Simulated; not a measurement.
**ZnO (P6_3mc): Sb_O, q = +1**

Wanted: the geometry of Sb_O at charge +1 in ZnO (P6_3mc), and the states that it brings. We take a cell of 72 host atoms with 1 O taken out and 1 Sb put in.

Method: plane-wave PAW DFT, r2SCAN; relaxation and single points of a defect supercell at fixed charge in a uniform background.

### Step 1. The starting structure

The cell holds 72 atoms: 36 Zn, 35 O and 1 Sb. Cell: a = 9.705 Å, b = 9.705 Å, c = 10.424 Å, α = 90.0°, β = 90.0°, γ = 120.0°. It derives from ZnO (space group P6_3mc). Nearest the centre at fractional (0.556, 0.444, 0.440): Sb35 at 0.00 Å, Zn30 at 1.97 Å, Zn62 at 1.97 Å, Zn38 at 1.97 Å, Zn33 at 1.98 Å, O32 at 3.21 Å, O64 at 3.21 Å, O28 at 3.21 Å. The cell carries charge +1.

As a file:

```xyz
72
Lattice="9.7047 0.0000 0.0000 -4.8523 8.4045 0.0000 0.0000 0.0000 10.4244" Properties=species:S:1:pos:R:3 pbc="T T T"
Zn    1.6174    0.9338    2.6083
Zn    0.0000    1.8677    0.0022
O     1.6174    0.9338    4.5862
O     0.0000    1.8677    1.9801
Zn    1.6174    0.9338    7.8205
Zn    0.0000    1.8677    5.2144
O     1.6174    0.9338    9.7984
O     0.0000    1.8677    7.1923
Zn    0.0000    3.7353    2.6083
Zn   -1.6174    4.6692    0.0022
O     0.0000    3.7353    4.5862
O    -1.6174    4.6692    1.9801
Zn    0.0000    3.7353    7.8205
Zn   -1.6174    4.6692    5.2144
O     0.0000    3.7353    9.7984
O    -1.6174    4.6692    7.1923
Zn   -1.6174    6.5368    2.6083
Zn   -3.2349    7.4707    0.0022
O    -1.6174    6.5368    4.5862
O    -3.2349    7.4707    1.9801
Zn   -1.6174    6.5368    7.8205
Zn   -3.2349    7.4707    5.2144
O    -1.6174    6.5368    9.7984
O    -3.2349    7.4707    7.1923
Zn    4.8523    0.9338    2.6083
Zn    3.2349    1.8677    0.0022
O     4.8523    0.9338    4.5862
O     3.2349    1.8677    1.9801
Zn    4.8523    0.9338    7.8205
Zn    3.2349    1.8677    5.2144
O     4.8523    0.9338    9.7984
O     3.2349    1.8677    7.1923
Zn    3.2349    3.7353    2.6083
Zn    1.6174    4.6692    0.0022
Sb    3.2349    3.7353    4.5862
O     1.6174    4.6692    1.9801
Zn    3.2349    3.7353    7.8205
Zn    1.6174    4.6692    5.2144
O     3.2349    3.7353    9.7984
O     1.6174    4.6692    7.1923
Zn    1.6174    6.5368    2.6083
Zn    0.0000    7.4707    0.0022
O     1.6174    6.5368    4.5862
O     0.0000    7.4707    1.9801
Zn    1.6174    6.5368    7.8205
Zn    0.0000    7.4707    5.2144
O     1.6174    6.5368    9.7984
O     0.0000    7.4707    7.1923
Zn    8.0872    0.9338    2.6083
Zn    6.4698    1.8677    0.0022
O     8.0872    0.9338    4.5862
O     6.4698    1.8677    1.9801
Zn    8.0872    0.9338    7.8205
Zn    6.4698    1.8677    5.2144
O     8.0872    0.9338    9.7984
O     6.4698    1.8677    7.1923
Zn    6.4698    3.7353    2.6083
Zn    4.8523    4.6692    0.0022
O     6.4698    3.7353    4.5862
O     4.8523    4.6692    1.9801
Zn    6.4698    3.7353    7.8205
Zn    4.8523    4.6692    5.2144
O     6.4698    3.7353    9.7984
O     4.8523    4.6692    7.1923
Zn    4.8523    6.5368    2.6083
Zn    3.2349    7.4707    0.0022
O     4.8523    6.5368    4.5862
O     3.2349    7.4707    1.9801
Zn    4.8523    6.5368    7.8205
Zn    3.2349    7.4707    5.2144
O     4.8523    6.5368    9.7984
O     3.2349    7.4707    7.1923
```

Known beforehand: the electronic dielectric constant, (5.30, 5.30, 5.34), and the static one, (10.07, 10.07, 10.93), from a response run on this crystal (DFPT, PBEsol) at that run's own cell.

The cell's shortest repeat is 9.7 Å.

The total moment is held at 2 μB.

### Step 2. Geometry, r2SCAN

Random displacements of about 0.05 Å break the site symmetry at the start, so that the relaxation can reach a distorted minimum if there is one. Forces are taken at one point at (¼, ¼, ¼). The cell holds 1 electron fewer than the neutral one, with a uniform background that keeps it neutral on the whole. The moment is locked at 2 μB to get this spin state; other moments, where tried, are runs of their own.

qp1_M2.relax/input.yaml

```yaml
crystal:
  lattice:
    - [3.23489549, 0.0, 0.0]
    - [-1.61744775, 2.80150168, 0.0]
    - [0.0, 0.0, 5.2122085]
  atoms:
    - { symbol: Zn, position: [0.66666667, 0.33333333, 0.50041752] }
    - { symbol: Zn, position: [0.33333333, 0.66666667, 0.00041752] }
    - { symbol: O, position: [0.66666667, 0.33333333, 0.87989248] }
    - { symbol: O, position: [0.33333333, 0.66666667, 0.37989248] }
  supercell: [3, 3, 2]
  defects: [{ substitution: { at: 34, symbol: Sb } }]
total_charge: 1
basis:
  ecutwfc: 500
  xc_grid: 2
hamiltonian:
  xc: r2scan
  pseudopotentials: { kind: paw, paw: { folder: soft_1 } }
kpoints:
  mp_grid: { grid: [1, 1, 1], shift: [0.25, 0.25, 0.25] }
magnetization:
  spin_polarized: true
  initial_magnetization: 2
  spin_locking: { lock_magnetization: hard }
scf:
  occupations: { method: fixed }
  max_iter: 100
output:
  forces: true
  charged_corrections: { epsilon: [5.3, 5.3, 5.34], static_epsilon: [10.07, 10.07, 10.93] }
relax:
  f_tol: 0.02
  max_steps: 80
  random_displacement: { amplitude: 0.05, seed: 3270 }
checkpoint:
  write: "../qp1_M2.relax.run"
  compress: false
  write_wavefunctions: true
  write_every: 100000
```

Started as:

```sh
$ dft run input.yaml --threads 4 --pin off --max-ram 15073MiB --backend cpu --events-out ev --progress --plain --runs-dir out
```

Numbers of over 12 decimals in the logs are rounded to 6 here.

The program printed:

```text
[... repeated set-up lines and file paths are left out, and long positions are rounded to six places ...]
Warning: This run holds its total moment fixed (magnetization.spin_locking.lock_magnetization: hard) and mixes its density by anderson or broyden (scf.mixing.algorithm, typed or taken by auto). [...]
Engine: dft, aarch64-unknown-linux-gnu
Pseudopotentials: kind: paw
Pseudopotential: Zn, paw, valence charge 12, recommended cutoff 500 eV (meta_gga), soft_1/Zn.paw
Pseudopotential: O, paw, valence charge 6, recommended cutoff 500 eV (meta_gga), soft_1/O.paw
Pseudopotential: Sb, paw, valence charge 15, recommended cutoff 500 eV (meta_gga), soft_1/Sb.paw
Functional definition: r2SCAN
  parameter k0 = 0.174
  parameter k1 = 0.065
  parameter a1 = 4.9479
  exchange = r2scan_x(k0 = k0, k1 = k1, a1 = a1)
  correlation = r2scan_c
Crystal: 72 atoms, lattice volume = 850.248 Å³
Basis set: ecut = 500 eV, 21561 PW (Γ), exchange–correlation on 144×144×160 points (8 copies of the dense FFT grid, shifted against one another)
Bands: 401, of which v1, the nominal top of the filled ones, is band 328 counted from 1 (327 counted from 0)
Symmetry: 1 space group operations
k-points: 1
Non-local potential: Zn, projectors of the file, l = 0: 2, l = 1: 2, l = 2: 3, l = 3: 1
Non-local potential: O, projectors of the file, l = 0: 2, l = 1: 2, l = 2: 1
Non-local potential: Sb, projectors of the file, l = 0: 2, l = 1: 2, l = 2: 2, l = 3: 1
PAW form: soft (Blöchl's): semilocal exchange-correlation on the pseudo side does not see the compensation charge
PAW frozen core: Zn, regenerated for the run's functional (the file was generated under x = pbe(κ = 0.804, μ = 0.219515), c = pbe(β = 0.066725))
PAW frozen core: O, regenerated for the run's functional (the file was generated under x = pbe(κ = 0.804, μ = 0.219515), c = pbe(β = 0.066725))
PAW frozen core: Sb, regenerated for the run's functional (the file was generated under x = pbe(κ = 0.804, μ = 0.219515), c = pbe(β = 0.066725))
PAW one-centre angular grid: Zn, 590 points (default); XC on 160 Gauss nodes
PAW one-centre angular grid: O, 302 points (default); XC on 160 Gauss nodes
PAW one-centre angular grid: Sb, 590 points (default); XC on 160 Gauss nodes
Initial density: superposition of atomic densities (chi_scale 0.1, normalization cell, long waves kept (reshape's long-wave potential 0.60 eV rms))
Starting moments: Σ|m| = 2 μB on 72 of 72 sites
Initial wavefunctions: pseudopotential atomic-orbital guess
Functional: x = r2scan, c = r2scan; τ floored in thin density (d = 2e-4 eV/Å³)
SCF iter   1: F=—  HF=-146166.182698 eV  |F-HF|=—  |Δ(HF+E_count)|=         —  Δρ=6.57e-2 (↑6.21e-2 ↓6.57e-2)  dr2=9.91e1  dr2_τ=3.83e-1  dr2_m=1.40e-1  M=2.000 μB ∫|m|=2.098 μB  β_m=1.20  ethr=3.10e-3  ⟨swp⟩=6.0  Hψ=3358  notcnv=0  defer=136
preconditioner: auto → Resta (q_TF=auto, 2.613 Å⁻¹)  ε∞=5.8  [insulator: Δε(μ)=0.102 eV  Ē_g=14.786 eV  n_scr=242 (ndim 8)  ℏωp=32.4 eV  f_vac=0.000  ε∞_Penn≈5.8]
spin=Collinear: Resta preconditioning applied to the charge; magnetization (m = ρ↑ − ρ↓) channel mixes plain (no charge-response kernel on spin).
SCF iter   2: F=—  HF=-146146.599136 eV  |F-HF|=—  |Δ(HF+E_count)|=    1.96e1  Δρ=3.43e-2 (↑3.43e-2 ↓3.29e-2)  dr2=3.75e1  dr2_τ=9.37e-2  dr2_m=2.76e-2  M=2.000 μB ∫|m|=2.306 μB  β_m=1.20  ethr=3.10e-3  ⟨swp⟩=2.5  Hψ=1464  notcnv=0  defer=140  κ⁻¹=1.0e0(r=1)
SCF iter   3: F=—  HF=-146141.511479 eV  |F-HF|=—  |Δ(HF+E_count)|=    5.09e0  Δρ=1.30e-2 (↑9.66e-3 ↓1.30e-2)  dr2=4.42e0  dr2_τ=2.66e-2  dr2_m=1.77e-1  M=2.000 μB ∫|m|=2.551 μB  β_m=1.20  ethr=3.10e-3  ⟨swp⟩=3.0  Hψ=1475  notcnv=0  defer=140  κ⁻¹=6.3e-2(r=2)
SCF iter   4: F=—  HF=-146140.953263 eV  |F-HF|=—  |Δ(HF+E_count)|=   5.58e-1  Δρ=7.01e-3 (↑7.01e-3 ↓6.38e-3)  dr2=1.67e0  dr2_τ=1.13e-2  dr2_m=1.72e-2  M=2.000 μB ∫|m|=2.401 μB  β_m=1.20  ethr=6.73e-4  ⟨swp⟩=2.5  Hψ=1460  notcnv=0  defer=142  κ⁻¹=2.6e-2(r=3)
SCF iter   5: F=—  HF=-146141.123029 eV  |F-HF|=—  |Δ(HF+E_count)|=   1.70e-1  Δρ=4.11e-3 (↑4.10e-3 ↓4.11e-3)  dr2=4.21e-1  dr2_τ=3.70e-3  dr2_m=9.87e-3  M=2.000 μB ∫|m|=2.302 μB  β_m=1.20  ethr=2.54e-4  ⟨swp⟩=2.5  Hψ=1252  notcnv=0  defer=142  κ⁻¹=6.0e-3(r=4)
SCF iter   6: F=—  HF=-146141.315035 eV  |F-HF|=—  |Δ(HF+E_count)|=   1.92e-1  Δρ=2.88e-3 (↑2.79e-3 ↓2.88e-3)  dr2=1.61e-1  dr2_τ=1.54e-3  dr2_m=9.60e-4  M=2.000 μB ∫|m|=2.261 μB  β_m=1.20  ethr=6.41e-5  ⟨swp⟩=3.0  Hψ=1259  notcnv=0  defer=142  κ⁻¹=1.3e-3(r=5)
SCF iter   7: F=—  HF=-146141.404939 eV  |F-HF|=—  |Δ(HF+E_count)|=   8.99e-2  Δρ=1.30e-3 (↑1.24e-3 ↓1.30e-3)  dr2=3.23e-2  dr2_τ=2.68e-4  dr2_m=1.41e-4  M=2.000 μB ∫|m|=2.229 μB  β_m=1.20  ethr=2.46e-5  ⟨swp⟩=3.0  Hψ=1342  notcnv=0  defer=142  κ⁻¹=2.5e-4(r=6)
SCF iter   8: F=—  HF=-146141.394782 eV  |F-HF|=—  |Δ(HF+E_count)|=   1.02e-2  Δρ=6.44e-4 (↑5.30e-4 ↓6.44e-4)  dr2=9.40e-3  dr2_τ=7.01e-5  dr2_m=1.19e-4  M=2.000 μB ∫|m|=2.226 μB  β_m=1.20  ethr=4.93e-6  ⟨swp⟩=2.5  Hψ=1459  notcnv=0  defer=142  κ⁻¹=5.5e-5(r=7)
SCF iter   9: F=—  HF=-146141.394216 eV  |F-HF|=—  |Δ(HF+E_count)|=   5.66e-4  Δρ=3.72e-4 (↑2.89e-4 ↓3.72e-4)  dr2=2.20e-3  dr2_τ=2.14e-5  dr2_m=1.10e-4  M=2.000 μB ∫|m|=2.229 μB  β_m=1.20  ethr=1.43e-6  ⟨swp⟩=2.5  Hψ=1331  notcnv=0  defer=142  κ⁻¹=1.1e-5(r=8)
SCF iter  10: F=—  HF=-146141.396789 eV  |F-HF|=—  |Δ(HF+E_count)|=   2.57e-3  Δρ=1.82e-4 (↑1.67e-4 ↓1.82e-4)  dr2=4.76e-4  dr2_τ=3.51e-6  dr2_m=3.09e-6  M=2.000 μB ∫|m|=2.232 μB  β_m=1.20  ethr=3.36e-7  ⟨swp⟩=2.0  Hψ=1323  notcnv=0  defer=142  κ⁻¹=3.8e-6(r=8)
SCF iter  11: F=—  HF=-146141.397479 eV  |F-HF|=—  |Δ(HF+E_count)|=   6.90e-4  Δρ=1.14e-4 (↑1.14e-4 ↓1.12e-4)  dr2=2.43e-4  dr2_τ=1.50e-6  dr2_m=6.33e-7  M=2.000 μB ∫|m|=2.232 μB  β_m=1.20  ethr=7.25e-8  ⟨swp⟩=2.0  Hψ=1326  notcnv=0  defer=142  κ⁻¹=1.6e-5(r=8)
SCF iter  12: F=—  HF=-146141.397704 eV  |F-HF|=—  |Δ(HF+E_count)|=   2.25e-4  Δρ=3.67e-5 (↑3.67e-5 ↓3.33e-5)  dr2=3.14e-5  dr2_τ=3.76e-7  dr2_m=1.39e-6  M=2.000 μB ∫|m|=2.232 μB  β_m=1.20  ethr=3.70e-8  ⟨swp⟩=2.5  Hψ=1327  notcnv=0  defer=142  κ⁻¹=1.3e-5(r=8)
SCF iter  13: F=-146141.397705 eV  HF=-146141.397705 eV  |F-HF|=1.38e-7  |Δ(HF+E_count)|=   1.72e-6  Δρ=2.05e-5 (↑1.84e-5 ↓2.05e-5)  dr2=8.93e-6  dr2_τ=8.94e-8  dr2_m=7.24e-8  M=2.000 μB ∫|m|=2.232 μB  ethr=1.52e-9  ⟨swp⟩=4.0  Hψ=2698  notcnv=0
SCF 1 converged in 13 iterations: F = -146141.397705 eV  dr2 = 8.93e-6
  greatest PAW one-centre occupation: 0.996 electrons in one spin orbital (limit 2), on the Sb atom at site 34 (counted from 0), in its partial waves of l = 2
[...]
SCF iter   7: F=—  HF=-146152.558020 eV  |F-HF|=—  |Δ(HF+E_count)|=   2.06e-5  Δρ=3.96e-5 (↑3.96e-5 ↓3.95e-5)  dr2=5.75e-5  dr2_τ=2.56e-7  dr2_m=3.74e-7  M=2.000 μB ∫|m|=2.199 μB  β_m=1.20  ethr=2.15e-8  ⟨swp⟩=3.0  Hψ=1616  notcnv=0  defer=133  κ⁻¹=7.9e-5(r=6)
SCF iter   8: F=—  HF=-146152.558720 eV  |F-HF|=—  |Δ(HF+E_count)|=   7.00e-4  Δρ=1.52e-5 (↑1.33e-5 ↓1.52e-5)  dr2=5.86e-6  dr2_τ=4.25e-8  dr2_m=2.56e-7  M=2.000 μB ∫|m|=2.199 μB  β_m=1.20  ethr=8.77e-9  ⟨swp⟩=3.0  Hψ=1328  notcnv=0  defer=132  κ⁻¹=2.1e-5(r=7)
SCF iter   9: F=—  HF=-146152.558722 eV  |F-HF|=—  |Δ(HF+E_count)|=   1.89e-6  Δρ=1.17e-5 (↑7.92e-6 ↓1.17e-5)  dr2=3.01e-6  dr2_τ=1.27e-8  dr2_m=1.12e-7  M=2.000 μB ∫|m|=2.199 μB  β_m=1.20  ethr=8.93e-10  ⟨swp⟩=3.0  Hψ=1614  notcnv=0  defer=132  κ⁻¹=4.3e-6(r=8)
SCF iter  10: F=—  HF=-146152.558723 eV  |F-HF|=—  |Δ(HF+E_count)|=   9.78e-7  Δρ=5.89e-6 (↑4.71e-6 ↓5.89e-6)  dr2=8.40e-7  dr2_τ=3.78e-9  dr2_m=2.39e-8  M=2.000 μB ∫|m|=2.199 μB  β_m=1.20  ethr=4.59e-10  ⟨swp⟩=3.0  Hψ=1902  notcnv=0  defer=132  κ⁻¹=1.2e-5(r=8)
SCF iter  11: F=—  HF=-146152.558723 eV  |F-HF|=—  |Δ(HF+E_count)|=   3.19e-7  Δρ=2.43e-6 (↑2.28e-6 ↓2.43e-6)  dr2=1.46e-7  dr2_τ=6.52e-10  dr2_m=1.87e-9  M=2.000 μB ∫|m|=2.199 μB  β_m=1.20  ethr=1.28e-10  ⟨swp⟩=3.0  Hψ=1902  notcnv=0  defer=132  κ⁻¹=6.3e-6(r=8)
SCF iter  12: F=-146152.558723 eV  HF=-146152.558723 eV  |F-HF|=1.71e-8  |Δ(HF+E_count)|=   5.45e-8  Δρ=1.49e-6 (↑1.49e-6 ↓1.49e-6)  dr2=5.38e-8  dr2_τ=2.69e-10  dr2_m=5.18e-10  M=2.000 μB ∫|m|=2.199 μB  ethr=1.52e-11  ⟨swp⟩=4.0  Hψ=2698  notcnv=0
SCF 9 converged in 12 iterations: F = -146152.558723 eV  dr2 = 5.38e-8
relax step   9: F+E_penalty+E_count = -146152.55872345 eV  Δ(F+E_penalty+E_count) = -3.634e-3 eV  max|allowed force component| = 1.540e-2 eV/Å  Δτ_max = 0.0394 Å  (12 SCF iters, accepted)
NSCF: frozen V_eff on 1 k-points
the band table was solved once a step of the walk had ended and its energy, with any forces and stress, was formed, with the checks that follow a solve (3039 applications of the Hamiltonian). They found nothing against the state; [...]
iter 1 solved again at ethr=8.20e-12 eV; its pass at ethr=3.10e-3 eV (dr2=5.38e-8 eV) is discarded
SCF iter   1: F=—  HF=-146152.558723 eV  |F-HF|=—  |Δ(HF+E_count)|=         —  Δρ=1.49e-6 (↑1.49e-6 ↓1.49e-6)  dr2=5.38e-8  dr2_τ=2.69e-10  dr2_m=5.18e-10  M=2.000 μB ∫|m|=2.199 μB  β_m=1.20  ethr=8.20e-12  ⟨swp⟩=1.0  Hψ=2232  notcnv=0
SCF iter   2: F=-146152.558723 eV  HF=-146152.558723 eV  |F-HF|=1.06e-8  |Δ(HF+E_count)|=   1.48e-8  Δρ=1.18e-6 (↑1.11e-6 ↓1.18e-6)  dr2=3.33e-8  dr2_τ=1.49e-10  dr2_m=1.36e-10  M=2.000 μB ∫|m|=2.199 μB  ethr=8.20e-12  ⟨swp⟩=3.5  Hψ=2409  notcnv=0
SCF 10 converged in 2 iterations: F = -146152.558723 eV  dr2 = 3.33e-8
NSCF: frozen V_eff on 1 k-points
the band table was solved once a step of the walk had ended and its energy, with any forces and stress, was formed, with the checks that follow a solve (2253 applications of the Hamiltonian). They found nothing against the state; [...]
SCF converged after 2 iterations
Stability not checked: this state was not tested for a lower state beside it, because the mixer in use, unlike msr1, does not test its closes by its own steps (another_mixer; see scf.mixing.algorithm and scf.lower_state_search)
Magnetization: 2.0000 μB (329.0000 up, 327.0000 down)
Absolute magnetization: 2.2105 μB (∫|ρ↑−ρ↓|, with the PAW one-centre terms)
Spin contamination: 0.0089 ħ² per cell (⟨S²⟩ above its minimum at these occupations)
Per-site moments (μB) at R_I (Å): [(0.000225704, 0.812475), (0.000278796, 0.810011), (0.016638, 0.794750), [... 69 left out ...]
Free energy (F): -146152.558723 eV
Harris-Foulkes:  -146152.558723 eV  (|F-HF|=1.06e-8)
Internal energy: -146152.558723 eV  (E = F + TS)
E sigma→0 (E₀):  -146152.558723 eV
Fermi energy:    8.112189 (↑ 7.881999, ↓ 8.112189) eV
--- Per-component energies (eV) ---
  E_band       = 883.289641
  E_kinetic    = 11343.144196
  E_local      = -80658.992397  (includes V_loc(G=0)·N_el)
  E_nonlocal   = 32134.806889
  E_hartree    = 30497.134212
  E_xc         = -5064.932302
  E_vxc        = -5478.792710  (∫ρ·V_xc dr)
  E_paw        = -79397.412900  (= ΣΔE_a)
  E_vpaw       = -17772.866500  (= ΣTr[D̂ρ^β])
  E_aug_tail   = 0.011294  (compensation charges beyond the density's cutoff)
  E_vtau       = 321.714260  (kinetic-family band-sum trace: ∫τ·v_τ [+ j·A + Jᵃ·Aᵃ] dr)
  E_ewald      = -54999.131627
  E_core_change = -7.186090  (= ΣΔE_core)
  E_smearing   = -0.000000  (= −TS)
  E_closure    = -0.000000  (closes the sum)
  E_deformation_potential = 14.546128  (in the stress; not in F)
  Σ components = -146152.558723   (vs F -146152.558723, Δ=0.00e0)
--- Forces (eV/Å), atoms counted from 1 ---
  atom   1  Zn     0.00382792     0.00414330    -0.00752939
  atom   2  Zn     0.00116366     0.00267011    -0.00053419
  [... 25 atoms left out ...]
  atom  28  O     -0.00241807     0.00148349    -0.01312743
  [... 1 atom left out ...]
  atom  30  Zn    -0.00411165    -0.01358952     0.01103596
  [... 1 atom left out ...]
  atom  32  O     -0.00039272     0.00593323    -0.01519059
  atom  33  Zn     0.00008289     0.01070475    -0.00380140
  [... 1 atom left out ...]
  atom  35  Sb    -0.00851896    -0.01282791    -0.01477593
  [... 2 atoms left out ...]
  atom  38  Zn     0.00097315     0.00313283    -0.00081979
  [... 1 atom left out ...]
  atom  40  O     -0.00009384    -0.00032589     0.00791551
  [... 19 atoms left out ...]
  atom  60  O     -0.00863624    -0.00469373     0.00369920
  [... 1 atom left out ...]
  atom  62  Zn     0.01537845     0.00221270     0.00660625
  [... 1 atom left out ...]
  atom  64  O     -0.00282352     0.00046372     0.00151458
  [... 8 atoms left out ...]
  max |Σ_I F_I| component: 1.25e-2 eV/Å
--- Charged-cell corrections in eV (Makov–Payne, q = +1.000 e, ε = [10.070, 10.070, 10.930]) ---
  F (periodic)     = -146152.558723  (uncorrected; the corrections below are reported, never added to it)
  E_corr1          = +0.209311  (monopole, q²α_M/2ε̄L, of the cell on which ε is isotropic)
  F Makov-Payne    = -146152.349412  (F + E_corr1; no measured alignment; for a localised charge, not one spread in a band: unchecked)
  no potential alignment in this run, which stands beside a crystal: run the host's input off dft write-host-input, and read the two finished runs by dft place-levels (neither reads a slab, a wire or a sheet, whose cell leaves a vacuum)
--- Band table (eV) ---
  k-point 0 ↑: bands = ["-20.8621", "-20.8389", "-20.6548", "-20.6364", [... 393 left out ...] "17.9140", "17.9894", "18.1005", "18.1537"]
  k-point 0 ↓: bands = ["-20.6781", "-20.6611", "-20.5503", "-20.5337", [... 393 left out ...] "17.9620", "18.0586", "18.1198", "18.1790"]
--- Relaxed structure (9 steps of the walk, 8 accepted, 0 SCFs on fresh bases) ---
  F+E_penalty+E_count = -146152.55872345 eV   max|allowed force component| = 1.540e-2 eV/Å
  atoms:
    - { symbol: Zn, position: [0.224110, 0.110017, 0.250566] }
    - { symbol: Zn, position: [0.108883, 0.220639, 0.005210] }
    [... 25 atoms left out ...]
    - { symbol: O, position: [0.436358, 0.205338, 0.171090] }
    [... 1 atom left out ...]
    - { symbol: Zn, position: [0.413874, 0.171710, 0.517650] }
    [... 1 atom left out ...]
    - { symbol: O, position: [0.442544, 0.217196, 0.700533] }
    - { symbol: Zn, position: [0.550709, 0.436542, 0.169667] }
    [... 1 atom left out ...]
    - { symbol: Sb, position: [0.546179, 0.441736, 0.415971] }
    [... 2 atoms left out ...]
    - { symbol: Zn, position: [0.418771, 0.584925, 0.525140] }
    [... 1 atom left out ...]
    - { symbol: O, position: [0.442620, 0.558384, 0.705068] }
    [... 19 atoms left out ...]
    - { symbol: O, position: [0.783083, 0.557766, 0.177658] }
    [... 1 atom left out ...]
    - { symbol: Zn, position: [0.809712, 0.578762, 0.520116] }
    [... 1 atom left out ...]
    - { symbol: O, position: [0.785449, 0.559265, 0.706388] }
    [... 8 atoms left out ...]
```

Wall time 15 min (4 threads of Arm Neoverse V1, shared host); peak memory 5.1 GiB; 58 min of CPU time.

Step by step:

| step | energy less that of the first step (eV) | largest force component (eV/Å) |
| --- | --- | --- |
| 1 | 0.0000 | 12.8868 |
| 2 | -7.0066 | 5.4725 |
| 3 | -10.0358 | 2.3239 |
| 4 | -10.9761 | 0.7277 |
| 5 | -11.1132 | 0.3050 |
| 6 | -11.1502 | 0.0964 |
| 7 | -11.1574 | 0.0413 |
| 8 | -11.1452 | 0.1456 |
| 9 | -11.1610 | 0.0154 |

Relaxation step 8 was tried and not accepted.

The atoms that moved most (Å, from the sites as typed, ahead of the random displacement, the mean shift of all atoms taken out):

| atom | dx | dy | dz | length |
| --- | --- | --- | --- | --- |
| Zn33 | -0.007 | -0.064 | -0.840 | 0.842 |
| Zn38 | -0.390 | 0.249 | 0.260 | 0.531 |
| Zn30 | -0.050 | -0.422 | 0.182 | 0.462 |
| Zn62 | 0.199 | 0.197 | 0.207 | 0.349 |
| Sb35 | -0.076 | -0.020 | -0.250 | 0.262 |
| O28 | 0.005 | -0.139 | -0.197 | 0.241 |
| Zn26 | 0.003 | -0.130 | -0.199 | 0.237 |
| Zn34 | -0.088 | 0.057 | -0.155 | 0.187 |

The largest force component ends at 0.0154 eV/Å, within the tolerance of 0.02 eV/Å. The energy fell by 11.16 eV, counted from the randomly displaced start.

Neighbours of Sb35 at the end:

| atom | distance (Å) |
| --- | --- |
| Zn62 | 2.467 |
| Zn30 | 2.505 |
| Zn38 | 2.544 |
| Zn33 | 2.569 |
| O36 | 3.122 |
| O60 | 3.184 |
| O11 | 3.224 |
| O28 | 3.236 |
| O43 | 3.282 |
| O27 | 3.295 |

[end of part 1 of 2]

[Logs are printed without paths, hosts, clocks, repeated set-up lines and the standing remarks that a program may print on its own settings, such as how far it seeks lower states.]

[Hosts, paths, dates, database ids (printed as entryN), source tags and the programs' standing remarks are cut or masked in the printed files.]

[A defect's name tells the site on which it was built; relaxed atoms can leave that site.]

[For some hosts the program warned that the k-mesh of the response run may be too coarse for force constants and the static dielectric constant; such warnings are not shown here.]
